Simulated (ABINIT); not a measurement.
# A GW chain in ABINIT: BN (R3m), part 3 of 3

How does a plane-wave GW calculation on BN (R3m) run from the first input to the gap?

ABINIT 10.8.3; LDA and many-body steps on it, plane waves. Known limits of the many-body steps: not at the basis limit; coarse k mesh.

So far. Step 3 (Bands along the symmetry lines): The gap is 4.076 eV, −0.018 eV from the run before at this level. Step 4 (Empty states on the mesh, 4×4×4 mesh, 16 bands): On this mesh the gap is 4.679 eV. The earlier step found 4.093 eV, so this mesh misses an edge.

## (5) Screening, 4×4×4 mesh, 12 bands, screening to 87.1 eV

The RPA dielectric matrix is built and inverted for each q.

This step: RPA screening on LDA, plane waves, norm-conserving pseudopotentials.

run.abi

```
acell 3*1.0 Angstrom
rprim 
  1.251121783212 0.722335498301 3.372934403305
  -1.251121783212 0.722335498301 3.372934403305
  -0.000000000000 -1.444670996678 3.372934403289
ntypat 2
znucl 5 7
natom 2
typat 1 2
xred 
  0.999671200000 0.999671200000 0.999671200000
  0.332761800000 0.332761800000 0.332761800000
pp_dirpath "pseudos"
pseudos "B.upf, N.upf"
ecut 36
ngkpt 4 4 4
nshiftk 1
shiftk 0 0 0
kptopt 1
chksymbreak 0
istwfk *1
occopt 1
irdwfk 1
optdriver 3
nband 12
ecuteps 3.2
inclvkb 2
awtr 1
symchi 1
indata_prefix "in"
outdata_prefix "out"
tmpdata_prefix "tmp"
```

The run is started by

```
$ OMP_NUM_THREADS=1 mpirun -n 4 abinit run.abi > log
```

Numbers of over 12 decimals in the logs are rounded to 6 here.

Log:

```text
.Version 10.8.3 of ABINIT. v10.8.2 released Aug 2026.

 Symmetries : space group R3 m (#160); Bravais hR (rhombohedral)
[... echo of the input left out ...]
== DATASET  1 ==================================================================
-   mpi_nproc: 4, omp_nthreads: 1 (-1 if OMP is not activated)

--- !DatasetInfo
iteration_state: {dtset: 1, }
dimensions: {natom: 2, nkpt: 13, mband: 12, nsppol: 1, nspinor: 1, nspden: 1, mpw: 1285, }
cutoff_energies: {ecut:  36.0, pawecutdg:  -1.0, }
electrons: {nelect:   8.00000000E+00, charge:   0.00000000E+00, occopt:   1.00000000E+00, tsmear:   1.00000000E-02, }

 SCREENING: Calculation of the susceptibility and dielectric matrices

 Based on a program developped by R.W. Godby, V. Olevano, G. Onida, and L. Reining.
 Incorporated in ABINIT by V. Olevano, G.-M. Rignanese, and M. Torrent.
.Using double precision arithmetic ; gwpc =  8

[... cell and pseudopotentials left out ...]
--------------------------------------------------------------------------------

 ==== K-mesh for the wavefunctions ====
 Number of points in the irreducible wedge :    13
[... list of points left out ...]
 Together with  6 symmetry operations and time-reversal symmetry
 yields    64 points in the full Brillouin Zone.

 ==== Q-mesh for the screening function ====
 Number of points in the irreducible wedge :    13
[... list of points left out ...]
 Together with  6 symmetry operations and time-reversal symmetry
 yields    64 points in the full Brillouin Zone.

 setmesh: FFT mesh size selected  =    24x   24x   24
          total number of points  =        13824

 vcoul_init : cutoff-mode = AUXILIARY_FUNCTION
 q-points for optical limit:   1
     1)      0.000010    0.000020    0.000030

- screening: taking advantage of time-reversal symmetry
- Maximum band index for partially occupied states nbvw = 4
- Remaining bands to be divided among processors   nbcw = 8
- Number of bands treated by each node ~2

 Number of electrons calculated from density =    8.0000; Expected =    8.0000
 average of density, n =  0.064818
 r_s =    1.5443
 omega_plasma =   24.5586 [eV]

 calculating chi0 at frequencies [eV] :
  1    0.000000E+00    0.000000E+00
  2    0.000000E+00    2.455859E+01

--------------------------------------------------------------------------------
  q-point number  1        q = ( 0.000000, 0.000000, 0.000000) [r.l.u.]
--------------------------------------------------------------------------------
[... chi0 elements left out ...]
 For q-point:  0.000010 0.000020 0.000030
  dielectric constant =   3.8691
  dielectric constant without local fields =   4.1368

  Average fulfillment of the sum rule on Im[epsilon] for q-point    1 :     24.07  [%]
[... wings left out ...]
  q-point number  2        q = ( 0.250000, 0.000000, 0.000000) [r.l.u.]
--------------------------------------------------------------------------------
[... chi0 elements left out ...]
  Average fulfillment of the sum rule on Im[epsilon] for q-point    2 :     59.10  [%]

 [... 11 further q-points ...]
```

It took 4.2 s on 4 MPI ranks of Arm Neoverse N1, shared host; peak memory 0.32 GiB; 16 s of CPU time.

This step gave:

- ε∞ with local fields, on this mesh, along the program's q direction: 3.869
- the same without local fields: 4.137
- plasma frequency: 24.56 eV
- plane waves in the screening matrix: 29

Local fields lower ε∞ by 6 %. On a Γ-centred mesh this coarse the value itself is usually too large, while a short band sum pulls it down.

## (6) Self-energy, 4×4×4 mesh, 12 bands, screening to 87.1 eV

The self-energy is evaluated for the states that the input lists, and the levels follow from it, in one-shot runs by the linearised quasiparticle equation.

This step: G0W0 on LDA, plane waves, norm-conserving pseudopotentials.

run.abi, as its differences from that of step 5:

```diff
@@ -23,8 +23,19 @@
 irdwfk 1
-optdriver 3
+optdriver 4
 nband 12
+gwcalctyp 0
+ecutsigx 36
+symsigma 1
+nkptgw 3
+kptgw 
+  -0.2500000000 0.2500000000 0.0000000000
+  0.5000000000 0.5000000000 0.0000000000
+  0.0000000000 0.0000000000 0.0000000000
+bdgw 
+  3 6
+  3 6
+  3 7
 ecuteps 3.2
-inclvkb 2
-awtr 1
-symchi 1
+irdscr 1
+ppmodel 1
 indata_prefix "in"
```

Log:

```text
.Version 10.8.3 of ABINIT. v10.8.2 released Aug 2026.

 Symmetries : space group R3 m (#160); Bravais hR (rhombohedral)
[... echo of the input left out ...]
== DATASET  1 ==================================================================
-   mpi_nproc: 4, omp_nthreads: 1 (-1 if OMP is not activated)

--- !DatasetInfo
iteration_state: {dtset: 1, }
dimensions: {natom: 2, nkpt: 13, mband: 12, nsppol: 1, nspinor: 1, nspden: 1, mpw: 1285, }
cutoff_energies: {ecut:  36.0, pawecutdg:  -1.0, }
electrons: {nelect:   8.00000000E+00, charge:   0.00000000E+00, occopt:   1.00000000E+00, tsmear:   1.00000000E-02, }

 SIGMA: Calculation of the GW corrections

 Based on a program developped by R.W. Godby, V. Olevano, G. Onida, and L. Reining.
 Incorporated in ABINIT by V. Olevano, G.-M. Rignanese, and M. Torrent.
.Using double precision arithmetic ; gwpc =  8

[... cell and pseudopotentials left out ...]
--------------------------------------------------------------------------------

 ==== K-mesh for the wavefunctions ====
 Number of points in the irreducible wedge :    13
[... list of points left out ...]
 Together with  6 symmetry operations and time-reversal symmetry
 yields    64 points in the full Brillouin Zone.

 ==== Q-mesh for screening function ====
 Number of points in the irreducible wedge :    13
[... list of points left out ...]
 Together with  6 symmetry operations and time-reversal symmetry
 yields    64 points in the full Brillouin Zone.

 vcoul_init : cutoff-mode = AUXILIARY_FUNCTION
 q-points for optical limit:   1
     1)      0.000010    0.000020    0.000030
 setmesh: FFT mesh size selected  =    40x   40x   40
          total number of points  =        64000

 Number of electrons calculated from density =    8.0000; Expected =    8.0000
 average of density, n =  0.064818
 r_s =    1.5443
 omega_plasma =   24.5586 [eV]

 === KS Band Gaps ===
  >>>> For spin  1
   Minimum direct gap =   5.3258 [eV], located at k-point      :   0.5000  0.5000  0.0000
   Fundamental gap    =   4.6794 [eV], Top of valence bands at :  -0.2500  0.2500  0.0000
                                       Bottom of conduction at :   0.5000  0.5000  0.0000
 SIGMA fundamental parameters:
 PLASMON POLE MODEL  1
 number of plane-waves for SigmaX                 1259
 number of plane-waves for SigmaC and W             29
 number of plane-waves for wavefunctions          1259
 number of bands                                    12
 number of independent spin polarizations            1
 number of spinorial components                      1
 number of k-points in IBZ                          13
 number of q-points in IBZ                          13
 number of symmetry operations                       6
 number of k-points in BZ                           64
 number of q-points in BZ                           64
 number of frequencies for dSigma/dE                 9
 frequency step for dSigma/dE [eV]                0.25
 number of omega for Sigma on real axis              0
 max omega for Sigma on real axis  [eV]           0.00
 zcut for avoiding poles [eV]                     0.10

 EPSILON^-1 parameters (SCR file):
 dimension of the eps^-1 matrix on file             29
 dimension of the eps^-1 matrix used                29
 number of plane-waves for wavefunctions          1259
 number of bands                                    12
 number of q-points in IBZ                          13
 number of frequencies                               2
 number of real frequencies                          1
 number of imag frequencies                          1

 matrix elements of self-energy operator (all in [eV])

 Perturbative Calculation

--- !SelfEnergy_ee
iteration_state: {dtset: 1, }
kpoint     : [  -0.250,    0.250,    0.000, ]
spin       : 1
KS_gap     :    6.314
QP_gap     :    8.468
Delta_QP_KS:    2.154
data: !SigmaeeData |
     Band     E0 <VxcDFT>   SigX SigC(E0)      Z dSigC/dE  Sig(E)    E-E0       E
        3  -3.405 -16.396 -22.369   4.899   0.789  -0.268 -17.243  -0.848  -4.252
        4   1.848 -16.057 -19.536   3.298   0.809  -0.236 -16.203  -0.146   1.702
        5   8.161 -11.896  -6.017  -3.456   0.829  -0.206  -9.888   2.008  10.170
        6  12.562  -9.659  -4.078  -3.644   0.842  -0.187  -8.027   1.631  14.193

--- !SelfEnergy_ee
iteration_state: {dtset: 1, }
kpoint     : [   0.500,    0.500,    0.000, ]
spin       : 1
KS_gap     :    5.326
QP_gap     :    7.364
Delta_QP_KS:    2.039
data: !SigmaeeData |
     Band     E0 <VxcDFT>   SigX SigC(E0)      Z dSigC/dE  Sig(E)    E-E0       E
        3  -1.762 -17.245 -22.715   4.751   0.798  -0.253 -17.818  -0.574  -2.336
        4   1.201 -15.172 -18.961   3.390   0.809  -0.237 -15.495  -0.323   0.878
        5   6.527 -10.925  -5.802  -3.083   0.842  -0.188  -9.209   1.716   8.243
        6  12.376 -13.126  -6.737  -3.735   0.836  -0.196 -10.907   2.220  14.595

--- !SelfEnergy_ee
iteration_state: {dtset: 1, }
kpoint     : [   0.000,    0.000,    0.000, ]
spin       : 1
KS_gap     :    6.183
QP_gap     :    7.676
Delta_QP_KS:    1.493
data: !SigmaeeData |
     Band     E0 <VxcDFT>   SigX SigC(E0)      Z dSigC/dE  Sig(E)    E-E0       E
        3   1.096 -18.222 -22.862   4.273   0.813  -0.230 -18.521  -0.299   0.797
        4   1.096 -18.222 -22.862   4.273   0.813  -0.230 -18.521  -0.299   0.797
        5   7.279  -9.001  -4.344  -3.263   0.856  -0.168  -7.807   1.194   8.473
        6  14.067 -14.384  -7.315  -3.487   0.840  -0.191 -11.375   3.009  17.076
        7  14.067 -14.384  -7.315  -3.487   0.840  -0.191 -11.375   3.009  17.076

== END DATASET(S) ==============================================================
================================================================================

 -outvars: echo values of variables after computation  --------
           etotal      0.0000000000E+00
            nband          12
             nkpt          13
          spgroup         160
 [... the other variables as echoed above ...]

 Calculation completed.
```

Run time: 3.9 s. Hardware: 4 MPI ranks; peak memory 0.33 GiB.

Numbers from this step:

* G0W0 gap on the points computed: 6.541 eV
* starting gap on the mesh: 4.679 eV
* k of the valence top: -0.25, 0.25, 0
* k of the conduction bottom: 0.5, 0.5, 0
* Z at the valence top: 0.809
* Z at the conduction bottom: 0.842
* least direct G0W0 gap on the computed points: 7.365 eV

The gap on the mesh goes from 4.68 eV to 6.54 eV, a correction of +1.86 eV. The start differs from the 4.09 eV found before because the two sample other k points.

Limits: finite bands, cutoff and mesh; coarse k mesh. v1 is the top filled band, c1 the lowest empty one. The levels before and after the correction (eV, zero at the valence-band top of each column):

|  | conduction bottom | valence top |
| --- | --- | --- |
| Kohn-Sham | 4.68 | 0.00 |
| G0W0 | 6.54 | 0.00 |

|  | level | energy (eV) |
| --- | --- | --- |
| Kohn-Sham | (-0.25 0.25 0) v2 | -5.253 |
| Kohn-Sham | (-0.25 0.25 0) v1 | 0.000 |
| Kohn-Sham | (-0.25 0.25 0) c1 | 6.314 |
| Kohn-Sham | (-0.25 0.25 0) c2 | 10.714 |
| Kohn-Sham | (0.5 0.5 0) v2 | -3.610 |
| Kohn-Sham | (0.5 0.5 0) v1 | -0.647 |
| Kohn-Sham | (0.5 0.5 0) c1 | 4.679 |
| Kohn-Sham | (0.5 0.5 0) c2 | 10.528 |
| G0W0 | (-0.25 0.25 0) v2 | -5.954 |
| G0W0 | (-0.25 0.25 0) v1 | 0.000 |
| G0W0 | (-0.25 0.25 0) c1 | 8.468 |
| G0W0 | (-0.25 0.25 0) c2 | 12.491 |
| G0W0 | (0.5 0.5 0) v2 | -4.038 |
| G0W0 | (0.5 0.5 0) v1 | -0.824 |
| G0W0 | (0.5 0.5 0) c1 | 6.541 |
| G0W0 | (0.5 0.5 0) c2 | 12.893 |

## (7) Where the time went

Times are wall times on 4 MPI ranks of Arm Neoverse N1, shared host, good to a factor of about two.

| step | time | share | memory (GiB) |
| --- | --- | --- | --- |
| ground state | 31 s | 57 % | 0.29 |
| bands along the symmetry lines | 10 s | 19 % | 0.25 |
| empty states on the mesh | 5.2 s | 9 % | 0.24 |
| screening | 4.2 s | 8 % | 0.32 |
| self-energy | 3.9 s | 7 % | 0.33 |

## (8) Summary of results

```yaml
lda_gap: 4.08 eV, indirect
g0w0_gap_on_the_mesh: 6.54 eV
g0w0_gap_over_the_zone_rigid_shift: 5.94 eV
gw_settings: 4×4×4 mesh, 12 bands, screening to 87.1 eV, Godby-Needs plasmon pole
known_limits: not at the basis limit; coarse k mesh
```

In words: G0W0 moves the gap on the mesh from 4.68 eV to 6.54 eV (+1.86 eV), with Z of 0.81 and 0.84 at the edges. The mesh misses the band edges by 0.60 eV in all; a rigid shift gives 5.94 eV for the zone. Local fields lower the RPA ε∞ on this mesh from 4.14 to 3.87; a Γ-centred mesh this coarse tends to raise both, most where the direct gap is narrow, while a short band sum lowers them. Only 3 of the mesh's irreducible points were corrected, so a valley elsewhere could overtake. The dearest step here is «ground state». Bands and cutoff are finite, so the gap is not at the basis limit. The miss can reach some tenths of an eV and take either sign; the mesh is an error of its own. In the G0W0 run levels were corrected at 3 k points alone, so a gap called «on the mesh» is the least over those, and an edge elsewhere would be missed. A denser mesh or path gives a starting gap of 4.08 eV: the GW mesh misses a band edge, so its gaps are not the fundamental one. The 4×4×4 mesh is coarse for this cell, which bears on the long-range parts of exchange and screening.

[Paths, hosts, dates, memory and timing lines, banners, echoed tables and standing remarks are left out of the program output.]

[Logs are printed without paths, hosts, clocks, repeated set-up lines and the standing remarks that a program may print on its own settings, such as how far it seeks lower states.]

[Runs of the session that timed out or met a known fault of the program may be left out.]

[Hosts, paths, dates, database ids (printed as entryN), source tags and the programs' standing remarks are cut or masked in the printed files.]

[G0W0 gaps are taken among the corrected bands and points alone; a level outside them can change the order at an edge.]

[Where the unnamed code stands beside ABINIT at settings called matched, ABINIT's density can come from a denser mesh and the files from another edition; pairs whose starting gaps differed by over 0.03 eV were left out, so agreement reads better than it is.]
